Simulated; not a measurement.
**CoO: which magnetic order is lowest**

Wanted: the moments of CoO and the energy of each order that was tried.

Program: an electronic-structure code. Level of theory: PBEsol with U = 3.5 eV on Co d; plane-wave spin-polarised DFT, collinear, default PAW files, self-consistent single point. Results are calculated unless marked as measured.

This is a report of a sequence of runs, with most program output left out.

## (1) Starting point

Symmetry: I4/mmm, No. 139, tetragonal system. Conventional cell: a = 3.016 Å, b = 3.016 Å, c = 4.214 Å, α = 90.00°, β = 90.00°, γ = 90.00°. Co has 6 O at 2.11 to 2.13 Å nearest. O has 6 Co at 2.11 to 2.13 Å nearest. Farther neighbours and most contacts between anions are not listed.

## (2) Start 1: ferro +

The first start has every moment pointing the same way.

Input file input.yaml:

```yaml
crystal:
  lattice:
    - [-1.508, 1.508, 2.1072475377]
    - [1.508, -1.508, 2.1072475377]
    - [1.508, 1.508, -2.1072475377]
  atoms:
    - { symbol: Co, position: [0.0, 0.0, 0.0], spin: 3.0 }
    - { symbol: O, position: [0.5, 0.5, 0.0] }
magnetization:
  spin_polarized: true
kpoints:
  mp_grid: { grid: [14, 14, 14] }
hamiltonian:
  xc: pbesol
  hubbard:
    sites: [{ species: Co, l: d, u_eff: 3.5 }]
    projectors: ortho-atomic
scf:
  occupations: { method: fermi_dirac, width: 0.02 }
checkpoint:
  write: ground.run
  compress: false
  write_wavefunctions: false
  write_every: 100000
```

Run with:

```bash
> dft run input.yaml --threads 4 --pin off --max-ram 8192MiB --backend cpu --events-out ev --progress --plain --runs-dir out
```

Run time: 1.8 min. Hardware: 4 threads of Arm Neoverse V1, shared host; peak memory 2.7 GiB; 6.9 min of CPU time.

Site moment by atom:

| atom | site moment (μB) |
| --- | --- |
| Co1 | 2.59 |
| O2 | 0.24 |

The run ends ferromagnetic, with moments up to 2.59 μB.

## (3) Order 2, typed as antiferro q=(1/2,1/2,1/2) +−

Wavevectors q are in fractions of the reciprocal vectors of the first cell as typed.

Now an order with opposed moments, at the same cutoff and smearing.

To compare like with like, the orbital state of the lowest run so far is carried over.

This order needs a doubled cell of 4 atoms.

Input file input.yaml:

```yaml
crystal:
  lattice:
    - [-3.016, 3.016, 4.2144950754]
    - [0.0, 0.0, 4.2144950754]
    - [0.0, 3.016, 0.0]
  atoms:
    - { symbol: Co, position: [0.0, 0.0, 0.0], spin: 3.0 }
    - { symbol: Co, position: [0.5, 0.0, 0.0], spin: -3.0 }
    - { symbol: O, position: [0.0, 0.5, 0.0] }
    - { symbol: O, position: [0.5, 0.5, 0.0] }
magnetization:
  spin_polarized: true
kpoints:
  mp_grid: { grid: [7, 14, 14] }
hamiltonian:
  xc: pbesol
  hubbard:
    occupation_matrices:
      a0_more:
        matrix:
          - [0.9965, 0.0, 0.0, 0.0, 0.0]
          - [0.0, 0.998, 0.0, 0.0, 0.0]
          - [0.0, 0.0, 0.998, 0.0, 0.0001]
          - [0.0, 0.0, 0.0, 0.998, 0.0]
          - [0.0, 0.0, 0.0001, 0.0, 0.9968]
      a0_less:
        matrix:
          - [0.1794, -0.0871, 0.0, -0.1305, 0.0]
          - [-0.0871, 0.3364, 0.0, 0.4159, 0.0]
          - [0.0, 0.0, 0.9562, 0.0, -0.1578]
          - [-0.1305, 0.4159, 0.0, 0.6784, 0.0]
          - [0.0, 0.0, -0.1578, 0.0, 0.1734]
    sites:
      - { site: 0, l: d, u_eff: 3.5, starting_ns: [{ spin: up, occupation_matrix: a0_more }, { spin: down, occupation_matrix: a0_less }] }
      - { site: 1, l: d, u_eff: 3.5, starting_ns: [{ spin: up, occupation_matrix: a0_less }, { spin: down, occupation_matrix: a0_more }] }
    projectors: ortho-atomic
scf:
  occupations: { method: fermi_dirac, width: 0.02 }
  lower_state_search: "off"
checkpoint:
  write: ground.run
  compress: false
  write_wavefunctions: false
  write_every: 100000
```

It took 25 s on 4 threads; peak memory 1 GiB; 97 s of CPU time.

Site moment by atom:

| atom | site moment (μB) |
| --- | --- |
| Co1 | 2.58 |
| Co2 | -2.58 |
| O3 | -0.08 |
| O4 | 0.08 |

The run ends antiferromagnetic, with moments up to 2.58 μB, 10.1 meV an atom above the first run in free energy.

## (4) Order 3, typed as antiferro q=(0,0,1/2) +−

A self-consistent run from these starting moments shows which magnetic state they lead to.

To compare like with like, the orbital state of the lowest run so far is carried over.

The cell is doubled to 4 atoms to hold this order.

This run holds the same structure in another cell (a 5.996 → 2.998 Å, b 4.214 → 2.998 Å, c 3.016 → 5.996 Å, α 90.0 → 119.6°, β 59.8 → 119.6°, γ 45.3 → 90.7°).

Changes to input.yaml since step 3:

```diff
@@ -2,10 +2,10 @@
   lattice:
-    - [-3.016, 3.016, 4.2144950754]
-    - [0.0, 0.0, 4.2144950754]
-    - [0.0, 3.016, 0.0]
+    - [-1.508, 1.508, 2.1072475377]
+    - [1.508, -1.508, 2.1072475377]
+    - [3.016, 3.016, -4.2144950754]
   atoms:
     - { symbol: Co, position: [0.0, 0.0, 0.0], spin: 3.0 }
-    - { symbol: Co, position: [0.5, 0.0, 0.0], spin: -3.0 }
-    - { symbol: O, position: [0.0, 0.5, 0.0] }
+    - { symbol: Co, position: [0.0, 0.0, 0.5], spin: -3.0 }
     - { symbol: O, position: [0.5, 0.5, 0.0] }
+    - { symbol: O, position: [0.5, 0.5, 0.5] }
 magnetization:
@@ -13,3 +13,3 @@
 kpoints:
-  mp_grid: { grid: [7, 14, 14] }
+  mp_grid: { grid: [14, 14, 7] }
 hamiltonian:
```

It took 43 s on 4 threads; peak memory 1.5 GiB; 2.7 min of CPU time.

Site moment by atom:

| atom | site moment (μB) |
| --- | --- |
| Co1 | 2.58 |
| Co2 | -2.58 |
| O3 | 0.08 |
| O4 | -0.08 |

The run ends antiferromagnetic, with moments up to 2.58 μB, 9.82 meV an atom above the first run in free energy.

## (5) Order 4, typed as antiferro q=(0,1/2,0) +−

To compare like with like, the orbital state of the lowest run so far is carried over.

The cell is doubled to 4 atoms to hold this order.

This run holds the same structure in another cell (b 2.998 → 5.996 Å, c 5.996 → 2.998 Å).

Changes to input.yaml since step 4:

```diff
@@ -3,9 +3,9 @@
     - [-1.508, 1.508, 2.1072475377]
-    - [1.508, -1.508, 2.1072475377]
-    - [3.016, 3.016, -4.2144950754]
+    - [3.016, -3.016, 4.2144950754]
+    - [1.508, 1.508, -2.1072475377]
   atoms:
     - { symbol: Co, position: [0.0, 0.0, 0.0], spin: 3.0 }
-    - { symbol: Co, position: [0.0, 0.0, 0.5], spin: -3.0 }
-    - { symbol: O, position: [0.5, 0.5, 0.0] }
-    - { symbol: O, position: [0.5, 0.5, 0.5] }
+    - { symbol: Co, position: [0.0, 0.5, 0.0], spin: -3.0 }
+    - { symbol: O, position: [0.5, 0.25, 0.0] }
+    - { symbol: O, position: [0.5, 0.75, 0.0] }
 magnetization:
@@ -13,3 +13,3 @@
 kpoints:
-  mp_grid: { grid: [14, 14, 7] }
+  mp_grid: { grid: [14, 7, 14] }
 hamiltonian:
```

Run time: 16 s. Hardware: 4 threads; peak memory 0.97 GiB.

The run ends antiferromagnetic, with moments up to 2.51 μB, 52.4 meV an atom below the first run in free energy.

## (6) Run 5 (ferro +)

The same order again, its shells started from the orbital state of the lowest run.

Input file input.yaml:

```yaml
crystal:
  lattice:
    - [-1.508, 1.508, 2.1072475377]
    - [1.508, -1.508, 2.1072475377]
    - [1.508, 1.508, -2.1072475377]
  atoms:
    - { symbol: Co, position: [0.0, 0.0, 0.0], spin: 3.0 }
    - { symbol: O, position: [0.5, 0.5, 0.0] }
magnetization:
  spin_polarized: true
kpoints:
  mp_grid: { grid: [14, 14, 14] }
hamiltonian:
  xc: pbesol
  hubbard:
    occupation_matrices:
      a0_more:
        matrix:
          - [0.9916, -0.0003, 0.0, -0.0004, 0.0]
          - [-0.0003, 0.9975, 0.0, -0.0007, 0.0]
          - [0.0, 0.0, 0.9965, 0.0, -0.0005]
          - [-0.0004, -0.0007, 0.0, 0.9971, 0.0]
          - [0.0, 0.0, -0.0005, 0.0, 0.9921]
      a0_less:
        matrix:
          - [0.199, -0.0823, 0.0, -0.124, 0.0]
          - [-0.0823, 0.3364, 0.0, 0.4179, 0.0]
          - [0.0, 0.0, 0.9617, 0.0, -0.1504]
          - [-0.124, 0.4179, 0.0, 0.6835, 0.0]
          - [0.0, 0.0, -0.1504, 0.0, 0.1919]
    sites:
      - { site: 0, l: d, u_eff: 3.5, starting_ns: [{ spin: up, occupation_matrix: a0_more }, { spin: down, occupation_matrix: a0_less }] }
    projectors: ortho-atomic
scf:
  occupations: { method: fermi_dirac, width: 0.02 }
  lower_state_search: "off"
checkpoint:
  write: ground.run
  compress: false
  write_wavefunctions: false
  write_every: 100000
```

It took 9.1 s on 4 threads; peak memory 0.68 GiB; 34 s of CPU time.

The run ends ferromagnetic, with moments up to 2.59 μB.

It ends on the same state as the earlier run of this order.

## (7) Start 6: antiferro q=(0,0,1/2) +−

The same order again, its shells started from the orbital state of the lowest run.

Changes to input.yaml since step 6:

```diff
@@ -4,6 +4,8 @@
     - [1.508, -1.508, 2.1072475377]
-    - [1.508, 1.508, -2.1072475377]
+    - [3.016, 3.016, -4.2144950754]
   atoms:
     - { symbol: Co, position: [0.0, 0.0, 0.0], spin: 3.0 }
+    - { symbol: Co, position: [0.0, 0.0, 0.5], spin: -3.0 }
     - { symbol: O, position: [0.5, 0.5, 0.0] }
+    - { symbol: O, position: [0.5, 0.5, 0.5] }
 magnetization:
@@ -11,3 +13,3 @@
 kpoints:
-  mp_grid: { grid: [14, 14, 14] }
+  mp_grid: { grid: [14, 14, 7] }
 hamiltonian:
@@ -32,2 +34,3 @@
       - { site: 0, l: d, u_eff: 3.5, starting_ns: [{ spin: up, occupation_matrix: a0_more }, { spin: down, occupation_matrix: a0_less }] }
+      - { site: 1, l: d, u_eff: 3.5, starting_ns: [{ spin: up, occupation_matrix: a0_less }, { spin: down, occupation_matrix: a0_more }] }
     projectors: ortho-atomic
```

Elapsed: 39 s, on 4 threads; peak memory 1.5 GiB; 2.5 min of CPU time.

The run ends antiferromagnetic, with moments up to 2.58 μB, 9.82 meV an atom above the first run in free energy.

It ends on the same state as the earlier run of this order.

## (8) Order 7, typed as antiferro q=(1/2,1/2,1/2) +−

An open shell under U can end in several orbital states, so this order is run again from the occupation matrices of the lowest run so far.

Changes to input.yaml since step 7:

```diff
@@ -2,10 +2,10 @@
   lattice:
-    - [-1.508, 1.508, 2.1072475377]
-    - [1.508, -1.508, 2.1072475377]
-    - [3.016, 3.016, -4.2144950754]
+    - [-3.016, 3.016, 4.2144950754]
+    - [0.0, 0.0, 4.2144950754]
+    - [0.0, 3.016, 0.0]
   atoms:
     - { symbol: Co, position: [0.0, 0.0, 0.0], spin: 3.0 }
-    - { symbol: Co, position: [0.0, 0.0, 0.5], spin: -3.0 }
+    - { symbol: Co, position: [0.5, 0.0, 0.0], spin: -3.0 }
+    - { symbol: O, position: [0.0, 0.5, 0.0] }
     - { symbol: O, position: [0.5, 0.5, 0.0] }
-    - { symbol: O, position: [0.5, 0.5, 0.5] }
 magnetization:
@@ -13,3 +13,3 @@
 kpoints:
-  mp_grid: { grid: [14, 14, 7] }
+  mp_grid: { grid: [7, 14, 14] }
 hamiltonian:
```

The job ended after 24 s (4 threads; peak memory 1 GiB).

The run ends antiferromagnetic, with moments up to 2.58 μB, 10.1 meV an atom above the first run in free energy.

It ends on the same state as the earlier run of this order.

## (9) The states side by side

Lowest of the starts tried; no proof of the ground state. Ranking, by row:

| typed order | final state | order kept | energy over the lowest (meV an atom) | energy (meV a magnetic atom) | largest moment (μB) | net moment (μB a cell) | atoms |
| --- | --- | --- | --- | --- | --- | --- | --- |
| antiferro q=(0,1/2,0) +- | antiferromagnetic | yes | 0 | 0 | 2.51 | 0 | 4 |
| ferro + | ferromagnetic | yes | 52.41 | 104.8 | 2.585 | 3 | 2 |
| antiferro q=(0,0,1/2) +- | antiferromagnetic | yes | 62.23 | 124.5 | 2.578 | 0 | 4 |
| antiferro q=(1/2,1/2,1/2) +- | antiferromagnetic | yes | 62.54 | 125.1 | 2.577 | 0 | 4 |

## (10) Check by the couplings

Couplings from a run on the lowest state (constrained moments), the nearest shells, then any above a tenth of the largest J:

| pair | distance (Å) | mean J (meV) | range within the shell (meV) |
| --- | --- | --- | --- |
| Co–Co | 3.00 | 1.23 | 1.7 |
| Co–Co | 3.02 | 1.13 | 1.5 |
| Co–Co | 4.21 | -7.80 | 0 |
| Co–Co | 4.27 | -7.73 | 0 |
| Co–Co | 5.18 | 0.0134 | 0.021 |
| Co–Co | 5.21 | 0.0163 | 0.014 |
| Co–Co | 6.00 | -0.117 | 0 |
| Co–Co | 6.03 | -0.135 | 0 |

With E = −Σ J e·e over ordered pairs, summed pair by pair out to 9.51 Å, the orders cost (meV a magnetic atom):

| typed order | self-consistent | from the couplings |
| --- | --- | --- |
| antiferro q=(0,1/2,0) +- | 0.0 | 0.0 |
| ferro + | 104.8 | 88.7 |
| antiferro q=(0,0,1/2) +- | 124.5 | 106.6 |
| antiferro q=(1/2,1/2,1/2) +- | 125.1 | 107.3 |

## (11) Summary of results

```
lowest state found                : antiferromagnetic (typed antiferro q=(0,1/2,0) +−)
largest site moment in that state : 2.51 μB
net moment a cell in that state   : 0 μB
next state                        : ferromagnetic, 105 meV a magnetic atom higher
```

What this shows: Of the runs that finished, the antiferromagnetic state from the start «antiferro q=(0,1/2,0) +−» lies lowest, with moments up to 2.51 μB, 105 meV a magnetic atom below the next, a ferromagnetic state. The moments on Co change by no more than 3 % between the orders, so they keep their size. The couplings rank the orders as the self-consistent runs do; the largest miss is 17.9 meV, on an order at 124 meV.

To bear in mind: Only 4 distinct end states were reached, which is no proof of the ground state: further patterns and wavevectors are not in the ranking. The cell is a database entry; whether it is the phase that this substance takes at low temperature was not checked, so the results belong to this structure alone. The program's own search for lower states was off in the run that this rests on.

[Logs and program files are shortened in this print: banners, set-up blocks, solver, clock and traceback lines can be left out without a mark of their own.]

[Logs are printed without paths, hosts, clocks, repeated set-up lines and the standing remarks that a program may print on its own settings, such as how far it seeks lower states.]

[Hosts, paths, dates, database ids (printed as entryN), source tags and the programs' standing remarks are cut or masked in the printed files.]

[Where a cell is said to come from a database of computed structures, the database is the Materials Project.]
